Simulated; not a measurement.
# One crystal, many levels of theory: Bi2WO6 (Aea2)

Wanted: a ladder of band gaps for Bi2WO6 (Aea2), from density functionals to G0W0.

Program: an electronic-structure code. Level of theory: density functionals, hybrids and G0W0, plane waves, PAW. Results are calculated unless marked as measured.

## (1) Starting point

The structure is orthorhombic, space group Aea2 (No. 41). The conventional cell has a = 5.487 Å, b = 16.553 Å, c = 5.493 Å, α = 90.00°, β = 90.00°, γ = 90.00°. Nearest to Bi lie 6 O at 2.19 to 2.53 Å. W has 6 O at 1.81 to 2.15 Å nearest. Nearest to O lie 1 W at 1.88 Å and 2 Bi at 2.45 to 2.49 Å. O has 2 W at 1.81 to 2.15 Å nearest. Nearest to O lie 4 Bi at 2.19 to 2.53 Å. Farther neighbours and most contacts between anions are not listed.

The cell and positions are those that the Materials Project relaxed with its own functionals (PBE, PBE+U or r2SCAN), kept fixed. Spin-orbit coupling is left out unless a step names it. The default PAW set here is soft_2. Its files were made with PBE.

## (2) r2SCAN on the 4×4×4 mesh

Levels along a band path and on the mesh show where this functional puts the band edges.

This step: DFT, r2SCAN, plane waves, PAW.

File input.yaml:

```yaml
crystal:
  lattice:
    - [5.48711112, 0.0, 0.0]
    - [0.0, 8.27625207, 2.74669485]
    - [0.0, -8.27625207, 2.74669485]
  atoms:
    - { symbol: Bi, position: [0.02362751, 0.71236433, 0.36571111] }
    - { symbol: Bi, position: [0.97637249, 0.36571111, 0.71236433] }
    - { symbol: Bi, position: [0.47637249, 0.21236433, 0.86571111] }
    - { symbol: Bi, position: [0.52362751, 0.86571111, 0.21236433] }
    - { symbol: W, position: [0.5, 0.50632939, 0.50632939] }
    - { symbol: W, position: [0.0, 0.00632939, 0.00632939] }
    - { symbol: O, position: [0.41903716, 0.54321996, 0.32793925] }
    - { symbol: O, position: [0.58096284, 0.32793925, 0.54321996] }
    - { symbol: O, position: [0.08096284, 0.04321996, 0.82793925] }
    - { symbol: O, position: [0.91903716, 0.82793925, 0.04321996] }
    - { symbol: O, position: [0.24442723, 0.19598959, 0.23919303] }
    - { symbol: O, position: [0.75557277, 0.23919303, 0.19598959] }
    - { symbol: O, position: [0.7622444, 0.00908548, 0.51016787] }
    - { symbol: O, position: [0.2377556, 0.51016787, 0.00908548] }
    - { symbol: O, position: [0.7377556, 0.50908548, 0.01016787] }
    - { symbol: O, position: [0.2622444, 0.01016787, 0.50908548] }
    - { symbol: O, position: [0.74442723, 0.73919303, 0.69598959] }
    - { symbol: O, position: [0.25557277, 0.69598959, 0.73919303] }
kpoints:
  mp_grid: { grid: [4, 4, 4] }
  band_path:
    path:
      - [[0.0, 0.0, 0.0], [0.0, 0.5, -0.5], [0.0, 0.27753553, -0.72246447]]
      - [[0.0, -0.27753553, -0.27753553], [0.0, 0.0, 0.0], [-0.5, 0.0, 0.0], [-0.5, -0.27753553, -0.27753553]]
      - [[-0.5, 0.27753553, -0.72246447], [-0.5, 0.5, -0.5], [0.0, 0.5, -0.5]]
      - [[0.0, 0.0, 0.0], [0.0, 0.0, -0.5], [-0.5, 0.0, -0.5], [-0.5, 0.0, 0.0], [-0.5, 0.5, -0.5]]
    npoints: 10
hamiltonian:
  xc: r2scan
scf:
  occupations: { method: fermi_dirac, width: 0.02 }
  n_extra_bands: 10
output:
  eigenvalues: true
```

On the command line:

```sh
$ dft run input.yaml --threads 32 --pin off --max-ram 129024MiB --backend cuda --events-out ev --progress --plain --runs-dir out --devices 1 --max-vram 157GiB  # rebuilt from the run's record
```

Numbers of over 12 decimals in the logs are rounded to 6 here.

Log:

```text
scf.n_extra_bands = 10 over 80 filled bands (N_el = 160.0): the run solves 90 bands
GPUs: using 1 of 1 available (devices: 1).
Engine: dft, aarch64-unknown-linux-gnu
Pseudopotentials: kind: paw
Pseudopotential: Bi, paw, valence charge 15, recommended cutoff 500 eV (meta_gga), Bi.paw
Pseudopotential: W, paw, valence charge 14, recommended cutoff 500 eV (meta_gga), W.paw
Pseudopotential: O, paw, valence charge 6, recommended cutoff 500 eV (meta_gga), O.paw
Functional definition: r2SCAN
  parameter k0 = 0.174
  parameter k1 = 0.065
  parameter a1 = 4.9479
  exchange = r2scan_x(k0 = k0, k1 = k1, a1 = a1)
  correlation = r2scan_c
device memory: the entry about to start is reckoned to put 17.3 GiB on a device that reports 182.5 GiB free (of which the cap on the GPU budget leaves the run 157.0 GiB)
GPU FFT provider: cuFFT
GPU libraries: cuBLAS 13.8.1, cuFFT 12.4.0, cuSOLVER 12.3.2
GPU matrix products: emulated (plane waves: as basis.precision tells), large ones in fixed point in workspaces of 1.00 GiB
Crystal: 18 atoms, lattice volume = 249.470 Å³
Basis set: ecut = 500 eV, 6301 PW (Γ), exchange–correlation on 180×256×256 points (64 copies of the dense FFT grid, shifted against one another)
Bands: 90, of which v1, the nominal top of the filled ones, is band 80 counted from 1 (79 counted from 0)
Symmetry: 4 space group operations
Space group: Aea2 (ITA 41), of the structure as read, at distance tolerance 6.3e-5 Å
k-points: 21 of 64 (time reversal used)
Non-local potential: Bi, projectors of the file, l = 0: 2, l = 1: 2, l = 2: 2, l = 3: 2
Non-local potential: W, projectors of the file, l = 0: 3, l = 1: 2, l = 2: 2, l = 3: 1
Non-local potential: O, projectors of the file, l = 0: 2, l = 1: 2, l = 2: 1
PAW form: soft (Blöchl's): semilocal exchange-correlation on the pseudo side does not see the compensation charge
PAW frozen core: Bi, regenerated for the run's functional (the file was generated under x = pbe(κ = 0.804, μ = 0.219515), c = pbe(β = 0.066725))
PAW frozen core: W, regenerated for the run's functional (the file was generated under x = pbe(κ = 0.804, μ = 0.219515), c = pbe(β = 0.066725))
PAW frozen core: O, regenerated for the run's functional (the file was generated under x = pbe(κ = 0.804, μ = 0.219515), c = pbe(β = 0.066725))
PAW one-centre angular grid: Bi, 590 points (default); XC on 160 Gauss nodes
PAW one-centre angular grid: W, 590 points (default); XC on 160 Gauss nodes
PAW one-centre angular grid: O, 302 points (default); XC on 160 Gauss nodes
Initial density: superposition of atomic densities (neutral atoms: chi_scale 0, normalization atom), corrected by the library's trained network
Initial wavefunctions: pseudopotential atomic-orbital guess
GPU buffer pool allocated for 184320 grid points (all kernels)
GPU transforms: local potential and band sums: pruned to the plane-wave sphere, on 45×64×64
Functional: x = r2scan, c = r2scan; τ floored in thin density (d = 2e-4 eV/Å³)
SCF iter   1: F=—  HF=-77263.532713 eV  |F-HF|=—  |Δ(HF+E_count)|=         —  Δρ=1.07e-2  dr2=3.07e-1  dr2_τ=9.55e-1  ethr=1.77e-3  ⟨swp⟩=6.0  Hψ=7088  notcnv=0  defer=2
preconditioner: auto → Resta (q_TF=auto, 2.534 Å⁻¹)  ε∞=4.3  [insulator: Δε(μ)=2.395 eV  Ē_g=15.583 eV  σ=0.020 eV  W_gap=1.00  n_scr=64 (ndim 8)  ℏωp=28.2 eV  f_vac=0.024  D(μ)=0.00/eV (n_scr^D=0)  ε∞_Penn≈4.3]
SCF iter   2: F=—  HF=-77263.783694 eV  |F-HF|=—  |Δ(HF+E_count)|=   2.51e-1  Δρ=5.81e-3  dr2=3.86e-2  dr2_τ=1.86e-2  ethr=1.92e-4  ⟨swp⟩=3.0  Hψ=3530  notcnv=0  defer=69
SCF iter   3: F=—  HF=-77263.786000 eV  |F-HF|=—  |Δ(HF+E_count)|=   2.31e-3  Δρ=2.91e-3  dr2=1.33e-2  dr2_τ=1.04e-3  ethr=2.42e-5  ⟨swp⟩=2.0  Hψ=2718  notcnv=0  defer=69
SCF iter   4: F=—  HF=-77263.786798 eV  |F-HF|=—  |Δ(HF+E_count)|=   7.98e-4  Δρ=8.24e-4  dr2=1.39e-3  dr2_τ=2.52e-4  ethr=8.30e-6  ⟨swp⟩=2.2  Hψ=3128  notcnv=0  defer=69
SCF iter   5: F=—  HF=-77263.786936 eV  |F-HF|=—  |Δ(HF+E_count)|=   1.38e-4  Δρ=2.47e-4  dr2=9.77e-5  dr2_τ=1.29e-5  ethr=8.70e-7  ⟨swp⟩=2.0  Hψ=2847  notcnv=0  defer=69
SCF iter   6: F=—  HF=-77263.786543 eV  |F-HF|=—  |Δ(HF+E_count)|=   3.93e-4  Δρ=9.42e-5  dr2=2.28e-5  dr2_τ=1.88e-6  ethr=6.11e-8  ⟨swp⟩=2.0  Hψ=2833  notcnv=0  defer=69
SCF iter   7: F=—  HF=-77263.786542 eV  |F-HF|=—  |Δ(HF+E_count)|=   6.65e-7  Δρ=2.86e-5  dr2=2.02e-6  dr2_τ=1.96e-7  ethr=1.43e-8  ⟨swp⟩=2.0  Hψ=2895  notcnv=0  defer=69
SCF iter   8: F=—  HF=-77263.786542 eV  |F-HF|=—  |Δ(HF+E_count)|=   5.97e-8  Δρ=1.24e-5  dr2=3.70e-7  dr2_τ=4.64e-8  ethr=1.26e-9  ⟨swp⟩=2.0  Hψ=2891  notcnv=0  defer=69
SCF iter   9: F=-77263.786542 eV  HF=-77263.786542 eV  |F-HF|=7.04e-9  |Δ(HF+E_count)|=   4.66e-9  Δρ=3.49e-6  dr2=3.32e-8  dr2_τ=1.12e-9  ethr=6.25e-11  ⟨swp⟩=8.8  Hψ=5019  notcnv=0
SCF 1 converged in 9 iterations: F = -77263.786542 eV  dr2 = 3.32e-8
[...]
concurrent solve slots: 29 of 32 are kept, ahead of what memory takes: no pass of the eigensolver takes more rounds on 29
device memory: the entry about to start is reckoned to put 14.2 GiB on a device that reports 182.5 GiB free (of which the cap on the GPU budget leaves the run 157.0 GiB)
NSCF: frozen V_eff on 114 k-points
SCF converged after 9 iterations
Free energy (F): -77263.786542 eV
Harris-Foulkes:  -77263.786542 eV  (|F-HF|=7.04e-9)
Internal energy: -77263.786542 eV  (E = F + TS)
E sigma→0 (E₀):  -77263.786542 eV
Fermi energy:    10.379814 eV
--- Per-component energies (eV) ---
  E_band       = -912.336880
  E_kinetic    = 4207.340615
  E_local      = -11758.979106  (includes V_loc(G=0)·N_el)
  E_nonlocal   = 2831.031989
  E_hartree    = 3980.076300
  E_xc         = -1942.482567
  E_vxc        = -2410.873834  (∫ρ·V_xc dr)
  E_paw        = -61858.395240  (= ΣΔE_a)
  E_vpaw       = -1891.072371  (= ΣTr[D̂ρ^β])
  E_aug_tail   = 0.011604  (compensation charges beyond the density's cutoff)
  E_vtau       = 150.044357  (kinetic-family band-sum trace: ∫τ·v_τ [+ j·A + Jᵃ·Aᵃ] dr)
  E_ewald      = -12724.333137
  E_core_change = 1.943000  (= ΣΔE_core)
  E_smearing   = -0.000000  (= −TS)
  E_closure    = -0.000000  (closes the sum)
  Σ components = -77263.786542   (vs F -77263.786542, Δ=0.00e0)
--- Band table (eV; the first three rows and the last of 21) ---
  k-point 0: bands = [... 76 lower, 8.5817, 8.6963, 8.7625, 9.0805, 11.5299, 12.7617, 12.8409, 13.0804, ... 6 higher]
  k-point 1: bands = [... 76 lower, 8.6024, 8.7085, 8.7436, 9.0780, 11.9022, 12.7966, 13.1039, 13.3358, ... 6 higher]
  k-point 2: bands = [... 76 lower, 8.6881, 8.6881, 8.9424, 8.9424, 12.7558, 12.7558, 13.0283, 13.0283, ... 6 higher]
  k-point 20: bands = [... 76 lower, 8.4713, 8.4713, 8.9728, 8.9728, 12.4691, 12.4691, 12.9125, 12.9125, ... 6 higher]
```

Wall time 3 s (1 × NVIDIA GB200 with 32 threads of Arm Neoverse V2, shared host); peak memory 1.7 GiB.

In the SCF lines HF is the Harris–Foulkes energy and dr2 the Hartree energy of the density residual, in eV; the loop may stop once dr2 is under the threshold and the program's other checks hold. Hψ counts applications of the Hamiltonian.

Numbers from this step:

- filled bands: 80
- gap: 2.260 eV
- valence top at: Y
- conduction bottom at: Y
- least direct gap: 2.260 eV

Over mesh and path the gap is 2.260 eV, direct, at k = (0.000, 0.500, -0.500).

## (3) r2SCAN+SOC on the 4×4×4 mesh

This run has two-component orbitals with spin-orbit coupling.

This step: DFT, r2SCAN with spin-orbit coupling, plane waves, PAW.

input.yaml, the sections that differ from step 2:

```yaml
kpoints:
  mp_grid: { grid: [4, 4, 4] }
  band_path:
    path:
      - [0.0, 0.0, 0.0]
      - [0.0, 0.5, -0.5]
      - [0.0, 0.27753553, -0.72246447]
      - [0.0, -0.27753553, -0.27753553]
      - [-0.5, 0.0, 0.0]
      - [-0.5, -0.27753553, -0.27753553]
      - [-0.5, 0.27753553, -0.72246447]
      - [-0.5, 0.5, -0.5]
    npoints: 1
scf:
  occupations: { method: fixed }
  n_extra_bands: 20
magnetization:
  noncollinear: true
  spin_orbit: true
# crystal, hamiltonian, output: as in step 2
```

Log:

```text
[...]
GPUs: using 1 of 1 available (devices: 1).
[...]
non-collinear run that drives no moment, with spin-orbit: no starting moment large enough to seed its density (crystal.atoms[].spin), no starting occupations that ask for one, no magnetisation constraint and no magnetic field, so the semilocal B_xc is pinned to zero
[...]
Crystal: 18 atoms, lattice volume = 249.470 Å³
Basis set: ecut = 500 eV, 6301 PW (Γ), exchange–correlation on 180×256×256 points (64 copies of the dense FFT grid, shifted against one another)
Bands: 180, of which v1, the nominal top of the filled ones, is band 160 counted from 1 (159 counted from 0)
Symmetry: 4 space group operations + 4 with time reversal
[...]
k-points: 21 of 64 (time reversal used)
Projection manifold: j_resolved (fully-relativistic pseudo-atomic orbitals)
[...]
SCF iter   1: F=—  HF=-77084.399215 eV  |F-HF|=—  |Δ(HF+E_count)|=         —  Δρ=9.35e-2  dr2=3.41e1  dr2_τ=6.59e-1  dr2_m=0.00e0 (ungated)  ethr=3.10e-3  |M|=0.00e0 ∫|m|=0.00e0 μB  |m|>n=0.0e0 m-floor=0.0e0 τ_xc=0.0e0  β_m=0.30  ⟨swp⟩=5.0  Hψ=14517  notcnv=0  defer=315
[...]
spin=Noncollinear: Resta preconditioning applied to the charge; magnetization (m_x, m_y, m_z) channels mix plain (no charge-response kernel on spin).
SCF iter   2: F=—  HF=-77079.095737 eV  |F-HF|=—  |Δ(HF+E_count)|=    5.30e0  Δρ=4.88e-2  dr2=8.53e0  dr2_τ=1.57e-1  dr2_m=0.00e0 (ungated)  ethr=3.10e-3  |M|=0.00e0 ∫|m|=0.00e0 μB  |m|>n=0.0e0 m-floor=0.0e0 τ_xc=0.0e0  β_m=0.42  ⟨swp⟩=2.8  Hψ=6843  notcnv=0  defer=325
SCF iter   3: F=—  HF=-77078.328026 eV  |F-HF|=—  |Δ(HF+E_count)|=   7.68e-1  Δρ=2.31e-2  dr2=9.26e-1  dr2_τ=1.83e-2  dr2_m=0.00e0 (ungated)  ethr=3.10e-3  |M|=0.00e0 ∫|m|=0.00e0 μB  |m|>n=0.0e0 m-floor=0.0e0 τ_xc=0.0e0  β_m=0.58  ⟨swp⟩=4.1  Hψ=9528  notcnv=0  defer=326
[...]
SCF 1 converged in 11 iterations: F = -77078.394006 eV  dr2 = 2.84e-8
[...]
SCF converged after 11 iterations
[...]
```

Wall time 4.9 s (1 × NVIDIA GB200 with 32 threads); peak memory 2.1 GiB.

This step gave:

| Item | Value |
| --- | --- |
| gap | 2.287 eV |
| valence top at | Y |
| conduction bottom at | Y |
| least direct gap | 2.287 eV |

Over mesh and listed points the gap is 2.287 eV, direct, at k = (0.000, 0.500, -0.500). r2SCAN+SOC against r2SCAN: 2.287 − 2.260 = +0.027 eV, with the same mesh, set of files (read in its fully relativistic form for the spin-orbit run) and cutoff, and both edges at the same k points. The spin-orbit run sees mesh and listed points alone, so its gap is an upper bound: the coupling can move an edge off these points, the more so as this crystal has no centre of inversion, and the change over the zone, its sign included where it is small, is not known.

## (4) HSE06 on the 4×4×4 mesh

HSE06 mixes in a quarter of exact exchange at short range.

This step: DFT, HSE06, plane waves, PAW.

Edit input.yaml of step 3 so:

```diff
@@ -38,9 +38,6 @@
 hamiltonian:
-  xc: r2scan
+  xc: hse06
 scf:
   occupations: { method: fixed }
-  n_extra_bands: 20
-magnetization:
-  noncollinear: true
-  spin_orbit: true
+  n_extra_bands: 10
 output:
```

Log:

```text
[...]
GPUs: using 1 of 1 available (devices: 1).
[...]
davidson cushion auto → on  (no smearing: the cushion is to keep the highest requested band from converging to the state above it; pin scf.eigensolver.cushion to override)
[...]
Crystal: 18 atoms, lattice volume = 249.470 Å³
Basis set: ecut = 420 eV, 4893 PW (Γ)
Bands: 90, of which v1, the nominal top of the filled ones, is band 80 counted from 1 (79 counted from 0)
[...]
Stability not checked: this state was not tested for a lower state beside it, because the functional holds exact exchange (a hybrid, or Hartree-Fock), whose exchange loop this test does not read (fock_operator; see scf.lower_state_search)
Free energy (F): -77178.348746 eV
Frozen-core exchange: fock
[...]
Internal energy: -77178.348746 eV  (E = F + TS)
E sigma→0 (E₀):  -77178.348746 eV
Fermi energy:    8.722859 eV
[...]
--- Band table (eV; the first three rows and the last of 21) ---
[...]
```

It took 22 s on 1 × NVIDIA GB200 with 32 threads; peak memory 3.1 GiB; 5.6 min of CPU time.

Numbers from this step:

| Item | Value |
| --- | --- |
| gap | 3.035 eV |
| valence top at | Y |
| conduction bottom at | Y |
| least direct gap | 3.035 eV |
| exact-exchange fraction | 0.25 |

Over mesh and listed points the gap is 3.035 eV, direct, at k = (0.000, 0.500, -0.500). HSE06 against r2SCAN: 3.035 − 2.260 = +0.775 eV. The runs also differ in plane-wave cutoff (500 eV and 420 eV), so how much of this comes from the functional alone is not known.

## (5) HSE06+SOC on the 4×4×4 mesh

This step: DFT, HSE06 with spin-orbit coupling, plane waves, PAW.

Edit input.yaml of step 4 so:

```diff
@@ -41,3 +41,6 @@
   occupations: { method: fixed }
-  n_extra_bands: 10
+  n_extra_bands: 20
+magnetization:
+  noncollinear: true
+  spin_orbit: true
 output:
```

Log:

```text
[...]
GPUs: using 1 of 1 available (devices: 1).
[...]
Crystal: 18 atoms, lattice volume = 249.470 Å³
Basis set: ecut = 420 eV, 4893 PW (Γ)
Bands: 180, of which v1, the nominal top of the filled ones, is band 160 counted from 1 (159 counted from 0)
Symmetry: 4 space group operations + 4 with time reversal
[...]
k-points: 21 of 64 (time reversal used)
Projection manifold: j_resolved (fully-relativistic pseudo-atomic orbitals)
[...]
SCF iter   8: F=-77380.923391 eV  HF=-77380.923481 eV  |F-HF|=9.04e-5  |Δ(HF+E_count)|=   3.61e-4  Δρ=3.21e-4  dr2=2.13e-4  dr2_m=0.00e0 (ungated)  ethr=2.94e-6  |M|=0.00e0 ∫|m|=0.00e0 μB  |m|>n=0.0e0 m-floor=0.0e0 τ_xc=0.0e0  ⟨swp⟩=3.0  Hψ=8816  notcnv=0
[...]
hybrid outer 1: dexx = +9.194e-2 eV, tail = 3.78e-4 eV
[...]
SCF 3 converged in 6 iterations: F = -77238.500575 eV  dr2 = 6.25e-9
[...]
```

The job ended after 83 s (1 × NVIDIA GB200 with 32 threads; peak memory 9.5 GiB; 21 min of CPU time).

Numbers from this step:

| Item | Value |
| --- | --- |
| gap | 3.067 eV |
| valence top at | Y |
| conduction bottom at | Y |
| least direct gap | 3.067 eV |
| exact-exchange fraction | 0.25 |

Over mesh and listed points the gap is 3.067 eV, direct, at k = (0.000, 0.500, -0.500). HSE06+SOC against HSE06: 3.067 − 3.035 = +0.032 eV, with the same mesh, set of files (read in its fully relativistic form for the spin-orbit run) and cutoff, and both edges at the same k points. The spin-orbit run sees mesh and listed points alone, so its gap is an upper bound: the coupling can move an edge off these points, the more so as this crystal has no centre of inversion, and the change over the zone, its sign included where it is small, is not known.

(Part 1 of 2 ends here.)

[Paths, hosts, dates, memory and timing lines, banners, echoed tables and standing remarks are left out of the program output.]

[Logs are printed without paths, hosts, clocks, repeated set-up lines and the standing remarks that a program may print on its own settings, such as how far it seeks lower states.]

[Runs of the session that timed out or met a known fault of the program may be left out.]

[Cells called generated may have been cut or substituted from an entry of the Crystallography Open Database or the Materials Project.]

[Hosts, paths, dates, database ids (printed as entryN), source tags and the programs' standing remarks are cut or masked in the printed files.]

[Where an RPA ε∞ is given, it is that of the G0W0 mesh and is not shown converged in it. Names of k-points follow the symmetry that the program found, which can be lower than the space group named. Band edges on a path are those of the sampled points; other points can move an edge, and change direct to indirect where valleys lie close.]

[Hybrid gaps are those of their k-mesh and are not shown converged in it.]
